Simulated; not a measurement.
# Collinear magnetic orders of NiPtF6

Does NiPtF6 prefer parallel or opposed moments?

Calculated with an electronic-structure code; PBEsol with U = 7.8 eV on Ni d; plane-wave spin-polarised DFT, collinear, default PAW files, self-consistent single point.

## Step 1: Starting point

It takes space group R-3 (No. 148, trigonal). Conventional cell: a = 4.930 Å, b = 4.930 Å, c = 13.680 Å, α = 90.00°, β = 90.00°, γ = 120.00°. Nearest to Ni lie 6 F at 1.96 Å. Nearest to Pt lie 6 F at 1.90 Å. Nearest to F lie 1 Pt at 1.90 Å and 1 Ni at 1.96 Å. Farther neighbours and most contacts between anions are not listed.

## Step 2: Run 1 (ferro +)

The density is converged from the given moments; the state reached depends on that start.

All moments start parallel, the simplest order.

input.yaml reads:

```yaml
crystal:
  lattice:
    - [2.465, 1.4231684136, 4.56]
    - [-2.465, 1.4231684136, 4.56]
    - [0.0, -2.8463368271, 4.56]
  atoms:
    - { symbol: Ni, position: [0.5, 0.5, 0.5], spin: 2.0 }
    - { symbol: Pt, position: [0.0, 0.0, 0.0] }
    - { symbol: F, position: [0.242, 0.627, 0.882] }
    - { symbol: F, position: [0.882, 0.242, 0.627] }
    - { symbol: F, position: [0.627, 0.882, 0.242] }
    - { symbol: F, position: [0.758, 0.373, 0.118] }
    - { symbol: F, position: [0.118, 0.758, 0.373] }
    - { symbol: F, position: [0.373, 0.118, 0.758] }
magnetization:
  spin_polarized: true
kpoints:
  mp_grid: { grid: [8, 8, 8] }
hamiltonian:
  xc: pbesol
  hubbard:
    sites: [{ species: Ni, l: d, u_eff: 7.8 }]
    projectors: ortho-atomic
scf:
  occupations: { method: fermi_dirac, width: 0.05 }
checkpoint:
  write: ground.run
  compress: false
  write_wavefunctions: false
  write_every: 100000
output:
  write_density: true
  write_potential: true
  elf: true
  volumetric_format: npy
```

The run is started by

```sh
> dft run input.yaml --threads 4 --pin off --max-ram 8192MiB --backend cpu --events-out ev --progress --plain --runs-dir out
```

Planned after this: run 2 (antiferro q=(0,1/2,1/2) +−); run 3 (antiferro q=(1/2,1/2,1/2) +−); start 4: antiferro q=(0,0,1/2) +−; the states side by side; check by the couplings. Settings of the main run: cutoff 420 eV, 8×8×8 k-mesh, Fermi-Dirac occupations, smearing width 0.05 eV, start orbitals atoms, PAW set soft 2.

What does the calculation give for the largest site moment in that state?

The site moments add up to 1.89 μB, near the cell's 2.00 μB; the rest lies between the atoms. Symmetry leaves 3 kinds of site among the 8 atoms, and equivalent atoms carry values of equal size. Of the runs that finished, the ferromagnetic state from the start «ferro +» lies lowest, with moments up to 1.75 μB, 0.64 meV a magnetic atom below the next, an antiferromagnetic state.

* lowest state found: ferromagnetic (started as ferro +)
* largest site moment in that state: 1.75 μB
* net moment a cell in that state: 2 μB
* next state: antiferromagnetic, 0.641 meV a magnetic atom higher

The two lowest states lie so close that the mesh, the functional or spin–orbit coupling could swap them. The moments on Ni change by no more than 1 % between the orders, so they keep their size. The couplings rank the orders as the self-consistent runs do; the largest miss is 0.0935 meV, on an order at 0.940 meV.

Measured cost of this study's runs, whether or not they are used above (PBEsol+U, spin-polarised, NiPtF6, cutoff 420 eV), all on 4 threads of Arm Neoverse V1, shared host:

| run | atoms | k-mesh | wall time |
| --- | --- | --- | --- |
| SCF | 8 | 8×8×8 | 77 s |
| SCF | 16 | 8×4×8 | 73 s |
| SCF | 16 | 4×8×8 | 26 s |
| SCF | 16 | 8×8×4 | 76 s |
| SCF, exchange couplings and bands, from a saved state | 8 | 8×8×8 | 9.3 min |

Each time is that of one step. Some steps read the files of earlier runs, which need not all be listed here.

[Logs and program files are shortened in this print: banners, set-up blocks, solver, clock and traceback lines can be left out without a mark of their own.]

[Logs are printed without paths, hosts, clocks, repeated set-up lines and the standing remarks that a program may print on its own settings, such as how far it seeks lower states.]

[Hosts, paths, dates, database ids (printed as entryN), source tags and the programs' standing remarks are cut or masked in the printed files.]

[Where a cell is said to come from a database of computed structures, the database is the Materials Project.]
